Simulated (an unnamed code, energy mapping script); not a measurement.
## EuO in the rock-salt structure: energy mapping under PBEsol+U (3.96 eV)

Aim: the exchange couplings of EuO in the rock-salt structure from the energies of a few collinear orders, and the ordering temperature that they give.

Method: PBEsol with U = 3.96 eV on Eu f, ortho-atomic projectors; plane waves, U on orthogonalised atomic orbitals unless named otherwise, collinear spin, no spin–orbit coupling, in the unnamed code.

Experimental background.

“Epitaxy, stoichiometry, and magnetic properties of Gd-doped EuO films on YSZ (001)” (2009, arxiv:0903.1632) quotes from earlier work for EuO, rock salt (literature value, 300 K): lattice constant a (cubic lattice constant) 5.144 Å [Literature value at room temperature, quoted for substrate matching].

“Growth of EuO single crystals at reduced temperatures” (2016, arxiv:1611.07465) quotes from earlier work for EuO, rock salt (undoped EuO, earlier literature): ordering temperature (Curie temperature of pristine EuO) 69 K [literature value quoted for comparison].

Report form: the programs' logs are mostly left out.

### Step 1. Set-up

The structure is cubic, space group Fm-3m (No. 225). Conventional cell: a = 5.085 Å, b = 5.085 Å, c = 5.085 Å, α = 90.00°, β = 90.00°, γ = 90.00°. Nearest to Eu lie 6 O at 2.54 Å. O has 6 Eu at 2.54 Å nearest. rocksalt prototype, lattice guessed from radii. Farther neighbours and most contacts between anions are not listed.

This cell was built for the study (rocksalt prototype, lattice guessed from radii), not taken from an experiment; the compound need not form in this structure.

The cell was relaxed beforehand in the unnamed code under PBEsol with U = 6 eV on Eu f, ortho-atomic projectors, from parallel moments.

A Hubbard U penalises fractional filling of the shell. It raises the cost of virtual hops to the neighbours, so couplings that rest on such hops usually weaken.

### Step 2. One set of occupation matrices for all orders

A corrected shell can settle in several orbital fillings. One parallel run, with an occupation width a fifth wider than the orders use, therefore is to supply the occupation matrices. All orders start from them.

The input, input.yaml:

```yaml
crystal:
  lattice:
    - [0.0, 2.54273306, 2.54273306]
    - [2.54273306, 0.0, 2.54273306]
    - [2.54273306, 2.54273306, 0.0]
  atoms:
    - { symbol: Eu, position: [0.0, 0.0, 0.0], spin: 7.0 }
    - { symbol: O, position: [0.5, 0.5, 0.5] }
magnetization:
  spin_polarized: true
kpoints:
  mp_grid: { grid: [13, 13, 13] }
hamiltonian:
  xc: pbesol
  hubbard:
    sites: [{ species: Eu, l: f, u_eff: 3.96 }]
    projectors: ortho-atomic
scf:
  occupations: { method: fermi_dirac, width: 0.06 }
output:
  eigenvalues: true
```

The run is started by

```sh
> dft run input.yaml --threads 4 --pin off --max-ram 8192MiB --backend cpu --events-out ev --progress --plain --runs-dir out
```

Elapsed: 4.7 s, on 4 threads of Arm Neoverse V2, shared host; peak memory 0.5 GiB.

Numbers from this step:

```
final state                       : ferromagnetic
electrons in the corrected shells : 6.894 e
largest moment                    : 6.699 μB
```

### Step 3. Order 1: parallel, cell A of 4 atoms

The parallel order is the zero of energy for this cell and mesh.

The input, input.yaml:

```yaml
crystal:
  lattice:
    - [0.0, -2.54273306, -2.54273306]
    - [0.0, 2.54273306, -2.54273306]
    - [5.08546612, 0.0, 0.0]
  atoms:
    - { symbol: Eu, position: [0.5, 0.5, 0.5], spin: 7.0 }
    - { symbol: Eu, position: [0.0, 0.0, 0.0], spin: 7.0 }
    - { symbol: O, position: [0.5, 0.5, 0.0] }
    - { symbol: O, position: [0.0, 0.0, 0.5] }
magnetization:
  spin_polarized: true
kpoints:
  mp_grid: { grid: [11, 11, 8] }
hamiltonian:
  xc: pbesol
  hubbard:
    sites:
      - { species: Eu, l: f, u_eff: 3.96 }
      - { site: 0, l: f, u_eff: 3.96, starting_ns: [{ spin: up, occupation_matrix: eu1_major }, { spin: down, occupation_matrix: eu1_minor }] }
      - { site: 1, l: f, u_eff: 3.96, starting_ns: [{ spin: up, occupation_matrix: eu1_major }, { spin: down, occupation_matrix: eu1_minor }] }
    projectors: ortho-atomic
    occupation_matrices:
      eu1_major:
        matrix:
          - [0.976, 0.0, 0.0, 0.0, 0.0, 0.0, 0.0]
          - [0.0, 0.984, 0.0, 0.0, 0.0, 0.006, 0.0]
          - [0.0, 0.0, 0.984, 0.0, 0.0, 0.0, -0.006]
          - [0.0, 0.0, 0.0, 0.988, 0.0, 0.0, 0.0]
          - [0.0, 0.0, 0.0, 0.0, 0.977, 0.0, 0.0]
          - [0.0, 0.006, 0.0, 0.0, 0.0, 0.981, 0.0]
          - [0.0, 0.0, -0.006, 0.0, 0.0, 0.0, 0.981]
      eu1_minor:
        matrix:
          - [0.006, 0.0, 0.0, 0.0, 0.0, 0.0, 0.0]
          - [0.0, 0.004, 0.0, 0.0, 0.0, -0.002, 0.0]
          - [0.0, 0.0, 0.004, 0.0, 0.0, 0.0, 0.002]
          - [0.0, 0.0, 0.0, 0.002, 0.0, 0.0, 0.0]
          - [0.0, 0.0, 0.0, 0.0, 0.001, 0.0, 0.0]
          - [0.0, -0.002, 0.0, 0.0, 0.0, 0.005, 0.0]
          - [0.0, 0.0, 0.002, 0.0, 0.0, 0.0, 0.005]
scf:
  occupations: { method: fermi_dirac, width: 0.05 }
output:
  eigenvalues: true
```

Run time: 20 s. Hardware: 4 threads; peak memory 0.94 GiB; 72 s of CPU time.

Spin moment in the sphere by atom:

| atom | spin moment in the sphere (μB) |
| --- | --- |
| Eu1 | 6.70 |
| Eu2 | 6.70 |
| O3 | -0.09 |
| O4 | -0.09 |

The run ends ferromagnetic.

### Step 4. Compensated +− start in cell A (4 atoms)

This order reverses 8 of the 12 neighbours at 3.60 Å, 0 of the 6 neighbours at 5.08 Å and 16 of the 24 neighbours at 6.23 Å, counted for an average magnetic atom.

input.yaml, as its differences from that of step 3:

```diff
@@ -7,3 +7,3 @@
     - { symbol: Eu, position: [0.5, 0.5, 0.5], spin: 7.0 }
-    - { symbol: Eu, position: [0.0, 0.0, 0.0], spin: 7.0 }
+    - { symbol: Eu, position: [0.0, 0.0, 0.0], spin: -7.0 }
     - { symbol: O, position: [0.5, 0.5, 0.0] }
@@ -20,3 +20,3 @@
       - { site: 0, l: f, u_eff: 3.96, starting_ns: [{ spin: up, occupation_matrix: eu1_major }, { spin: down, occupation_matrix: eu1_minor }] }
-      - { site: 1, l: f, u_eff: 3.96, starting_ns: [{ spin: up, occupation_matrix: eu1_major }, { spin: down, occupation_matrix: eu1_minor }] }
+      - { site: 1, l: f, u_eff: 3.96, starting_ns: [{ spin: up, occupation_matrix: eu1_minor }, { spin: down, occupation_matrix: eu1_major }] }
     projectors: ortho-atomic
```

Run time: 18 s. Hardware: 4 threads; peak memory 0.98 GiB; 69 s of CPU time.

Spin moment in the sphere by atom:

| atom | spin moment in the sphere (μB) |
| --- | --- |
| Eu1 | 6.67 |
| Eu2 | -6.67 |
| O3 | 0.03 |
| O4 | -0.03 |

The run ends antiferromagnetic, 39.19 meV a magnetic atom above the parallel order of its cell (energies taken at zero occupation width, not the printed F).

### Step 5. Order 3: parallel, cell B of 4 atoms

A new cell needs its own zero of energy.

This run holds the same structure in another cell (c 5.085 → 6.228 Å, α 90.0 → 73.2°, β 90.0 → 73.2°, γ 90.0 → 60.0°).

input.yaml, as its differences from that of step 4:

```diff
@@ -3,9 +3,9 @@
     - [0.0, -2.54273306, -2.54273306]
-    - [0.0, 2.54273306, -2.54273306]
-    - [5.08546612, 0.0, 0.0]
+    - [-2.54273306, 0.0, -2.54273306]
+    - [2.54273306, 2.54273306, -5.08546612]
   atoms:
     - { symbol: Eu, position: [0.5, 0.5, 0.5], spin: 7.0 }
-    - { symbol: Eu, position: [0.0, 0.0, 0.0], spin: -7.0 }
-    - { symbol: O, position: [0.5, 0.5, 0.0] }
-    - { symbol: O, position: [0.0, 0.0, 0.5] }
+    - { symbol: Eu, position: [0.0, 0.0, 0.0], spin: 7.0 }
+    - { symbol: O, position: [0.75, 0.75, 0.75] }
+    - { symbol: O, position: [0.25, 0.25, 0.25] }
 magnetization:
@@ -13,3 +13,3 @@
 kpoints:
-  mp_grid: { grid: [11, 11, 8] }
+  mp_grid: { grid: [13, 13, 13] }
 hamiltonian:
@@ -20,3 +20,3 @@
       - { site: 0, l: f, u_eff: 3.96, starting_ns: [{ spin: up, occupation_matrix: eu1_major }, { spin: down, occupation_matrix: eu1_minor }] }
-      - { site: 1, l: f, u_eff: 3.96, starting_ns: [{ spin: up, occupation_matrix: eu1_minor }, { spin: down, occupation_matrix: eu1_major }] }
+      - { site: 1, l: f, u_eff: 3.96, starting_ns: [{ spin: up, occupation_matrix: eu1_major }, { spin: down, occupation_matrix: eu1_minor }] }
     projectors: ortho-atomic
```

Run time: 65 s. Hardware: 4 threads; peak memory 2.3 GiB; 4 min of CPU time.

The run ends ferromagnetic. For each magnetic atom its energy differs from the parallel run of the first cell by -0.07 meV, an error that one common reference would have brought in.

### Step 6. Run 4 (compensated +−; cell B, 4 atoms)

This order reverses 6 of the 12 neighbours at 3.60 Å, 6 of the 6 neighbours at 5.08 Å and 12 of the 24 neighbours at 6.23 Å, counted for an average magnetic atom.

input.yaml, as its differences from that of step 5:

```diff
@@ -7,3 +7,3 @@
     - { symbol: Eu, position: [0.5, 0.5, 0.5], spin: 7.0 }
-    - { symbol: Eu, position: [0.0, 0.0, 0.0], spin: 7.0 }
+    - { symbol: Eu, position: [0.0, 0.0, 0.0], spin: -7.0 }
     - { symbol: O, position: [0.75, 0.75, 0.75] }
@@ -20,3 +20,3 @@
       - { site: 0, l: f, u_eff: 3.96, starting_ns: [{ spin: up, occupation_matrix: eu1_major }, { spin: down, occupation_matrix: eu1_minor }] }
-      - { site: 1, l: f, u_eff: 3.96, starting_ns: [{ spin: up, occupation_matrix: eu1_major }, { spin: down, occupation_matrix: eu1_minor }] }
+      - { site: 1, l: f, u_eff: 3.96, starting_ns: [{ spin: up, occupation_matrix: eu1_minor }, { spin: down, occupation_matrix: eu1_major }] }
     projectors: ortho-atomic
```

The job ended after 56 s (4 threads; peak memory 2.4 GiB; 3.6 min of CPU time).

The run ends antiferromagnetic, 40.98 meV a magnetic atom above the parallel order of its cell (energies taken at zero occupation width, not the printed F).

### Step 7. Run 5 (parallel; cell C, 6 atoms)

The input, input.yaml:

```yaml
crystal:
  lattice:
    - [0.0, 2.54273306, 2.54273306]
    - [0.0, 2.54273306, -2.54273306]
    - [-7.62819918, -2.54273306, 0.0]
  atoms:
    - { symbol: Eu, position: [0.0, 0.0, 0.0], spin: 7.0 }
    - { symbol: Eu, position: [0.333333333, 0.333333333, 0.666666667], spin: 7.0 }
    - { symbol: Eu, position: [0.666666667, 0.666666667, 0.333333333], spin: 7.0 }
    - { symbol: O, position: [0.833333333, 0.833333333, 0.666666667] }
    - { symbol: O, position: [0.166666667, 0.166666667, 0.333333333] }
    - { symbol: O, position: [0.5, 0.5, 0.0] }
magnetization:
  spin_polarized: true
kpoints:
  mp_grid: { grid: [11, 11, 11] }
hamiltonian:
  xc: pbesol
  hubbard:
    sites:
      - { species: Eu, l: f, u_eff: 3.96 }
      - { site: 0, l: f, u_eff: 3.96, starting_ns: [{ spin: up, occupation_matrix: eu1_major }, { spin: down, occupation_matrix: eu1_minor }] }
      - { site: 1, l: f, u_eff: 3.96, starting_ns: [{ spin: up, occupation_matrix: eu1_major }, { spin: down, occupation_matrix: eu1_minor }] }
      - { site: 2, l: f, u_eff: 3.96, starting_ns: [{ spin: up, occupation_matrix: eu1_major }, { spin: down, occupation_matrix: eu1_minor }] }
    projectors: ortho-atomic
    occupation_matrices:
      eu1_major:
        matrix:
          - [0.976, 0.0, 0.0, 0.0, 0.0, 0.0, 0.0]
          - [0.0, 0.984, 0.0, 0.0, 0.0, 0.006, 0.0]
          - [0.0, 0.0, 0.984, 0.0, 0.0, 0.0, -0.006]
          - [0.0, 0.0, 0.0, 0.988, 0.0, 0.0, 0.0]
          - [0.0, 0.0, 0.0, 0.0, 0.977, 0.0, 0.0]
          - [0.0, 0.006, 0.0, 0.0, 0.0, 0.981, 0.0]
          - [0.0, 0.0, -0.006, 0.0, 0.0, 0.0, 0.981]
      eu1_minor:
        matrix:
          - [0.006, 0.0, 0.0, 0.0, 0.0, 0.0, 0.0]
          - [0.0, 0.004, 0.0, 0.0, 0.0, -0.002, 0.0]
          - [0.0, 0.0, 0.004, 0.0, 0.0, 0.0, 0.002]
          - [0.0, 0.0, 0.0, 0.002, 0.0, 0.0, 0.0]
          - [0.0, 0.0, 0.0, 0.0, 0.001, 0.0, 0.0]
          - [0.0, -0.002, 0.0, 0.0, 0.0, 0.005, 0.0]
          - [0.0, 0.0, 0.002, 0.0, 0.0, 0.0, 0.005]
scf:
  occupations: { method: fermi_dirac, width: 0.05 }
output:
  eigenvalues: true
```

Elapsed: 56 s, on 4 threads; peak memory 1.9 GiB; 3.3 min of CPU time.

The run ends ferromagnetic. For each magnetic atom its energy differs from the parallel run of the first cell by 0.06 meV, an error that one common reference would have brought in.

### Step 8. Uncompensated ++− start in cell C (6 atoms)

This order reverses 5.33 of the 12 neighbours at 3.60 Å, 1.33 of the 6 neighbours at 5.08 Å and 16 of the 24 neighbours at 6.23 Å, counted for an average magnetic atom.

input.yaml, as its differences from that of step 7:

```diff
@@ -8,3 +8,3 @@
     - { symbol: Eu, position: [0.333333333, 0.333333333, 0.666666667], spin: 7.0 }
-    - { symbol: Eu, position: [0.666666667, 0.666666667, 0.333333333], spin: 7.0 }
+    - { symbol: Eu, position: [0.666666667, 0.666666667, 0.333333333], spin: -7.0 }
     - { symbol: O, position: [0.833333333, 0.833333333, 0.666666667] }
@@ -23,3 +23,3 @@
       - { site: 1, l: f, u_eff: 3.96, starting_ns: [{ spin: up, occupation_matrix: eu1_major }, { spin: down, occupation_matrix: eu1_minor }] }
-      - { site: 2, l: f, u_eff: 3.96, starting_ns: [{ spin: up, occupation_matrix: eu1_major }, { spin: down, occupation_matrix: eu1_minor }] }
+      - { site: 2, l: f, u_eff: 3.96, starting_ns: [{ spin: up, occupation_matrix: eu1_minor }, { spin: down, occupation_matrix: eu1_major }] }
     projectors: ortho-atomic
```

It took 52 s on 4 threads; peak memory 2 GiB; 3.3 min of CPU time.

The run ends ferrimagnetic, 28.89 meV a magnetic atom above the parallel order of its cell (energies taken at zero occupation width, not the printed F).

### Step 9. Parallel start in cell D (6 atoms)

The parallel order again, as the reference for this cell.

This run holds the same structure in another cell (c 8.041 → 8.808 Å, α 102.9 → 90.0°, β 102.9 → 90.0°, γ 90.0 → 120.0°).

input.yaml, as its differences from that of step 8:

```diff
@@ -3,11 +3,11 @@
     - [0.0, 2.54273306, 2.54273306]
-    - [0.0, 2.54273306, -2.54273306]
-    - [-7.62819918, -2.54273306, 0.0]
+    - [-2.54273306, 0.0, -2.54273306]
+    - [-5.08546612, -5.08546612, 5.08546612]
   atoms:
     - { symbol: Eu, position: [0.0, 0.0, 0.0], spin: 7.0 }
-    - { symbol: Eu, position: [0.333333333, 0.333333333, 0.666666667], spin: 7.0 }
-    - { symbol: Eu, position: [0.666666667, 0.666666667, 0.333333333], spin: -7.0 }
-    - { symbol: O, position: [0.833333333, 0.833333333, 0.666666667] }
-    - { symbol: O, position: [0.166666667, 0.166666667, 0.333333333] }
-    - { symbol: O, position: [0.5, 0.5, 0.0] }
+    - { symbol: Eu, position: [0.333333333, 0.666666667, 0.666666667], spin: 7.0 }
+    - { symbol: Eu, position: [0.666666667, 0.333333333, 0.333333333], spin: 7.0 }
+    - { symbol: O, position: [0.666666667, 0.333333333, 0.833333333] }
+    - { symbol: O, position: [0.0, 0.0, 0.5] }
+    - { symbol: O, position: [0.333333333, 0.666666667, 0.166666667] }
 magnetization:
@@ -15,3 +15,3 @@
 kpoints:
-  mp_grid: { grid: [11, 11, 11] }
+  mp_grid: { grid: [13, 13, 5] }
 hamiltonian:
@@ -23,3 +23,3 @@
       - { site: 1, l: f, u_eff: 3.96, starting_ns: [{ spin: up, occupation_matrix: eu1_major }, { spin: down, occupation_matrix: eu1_minor }] }
-      - { site: 2, l: f, u_eff: 3.96, starting_ns: [{ spin: up, occupation_matrix: eu1_minor }, { spin: down, occupation_matrix: eu1_major }] }
+      - { site: 2, l: f, u_eff: 3.96, starting_ns: [{ spin: up, occupation_matrix: eu1_major }, { spin: down, occupation_matrix: eu1_minor }] }
     projectors: ortho-atomic
```

Elapsed: 64 s, on 4 threads; peak memory 2 GiB; 3.9 min of CPU time.

The run ends ferromagnetic. For each magnetic atom its energy differs from the parallel run of the first cell by -0.11 meV, an error that one common reference would have brought in.

(Continued in part 2 of 2.)

[Logs and program files are shortened in this print: banners, set-up blocks, solver, clock and traceback lines can be left out without a mark of their own.]

[Logs are printed without paths, hosts, clocks, repeated set-up lines and the standing remarks that a program may print on its own settings, such as how far it seeks lower states.]

[Hosts, paths, dates, database ids (printed as entryN), source tags and the programs' standing remarks are cut or masked in the printed files.]

[Where a cell is said to come from a database of computed structures, the database is the Materials Project.]
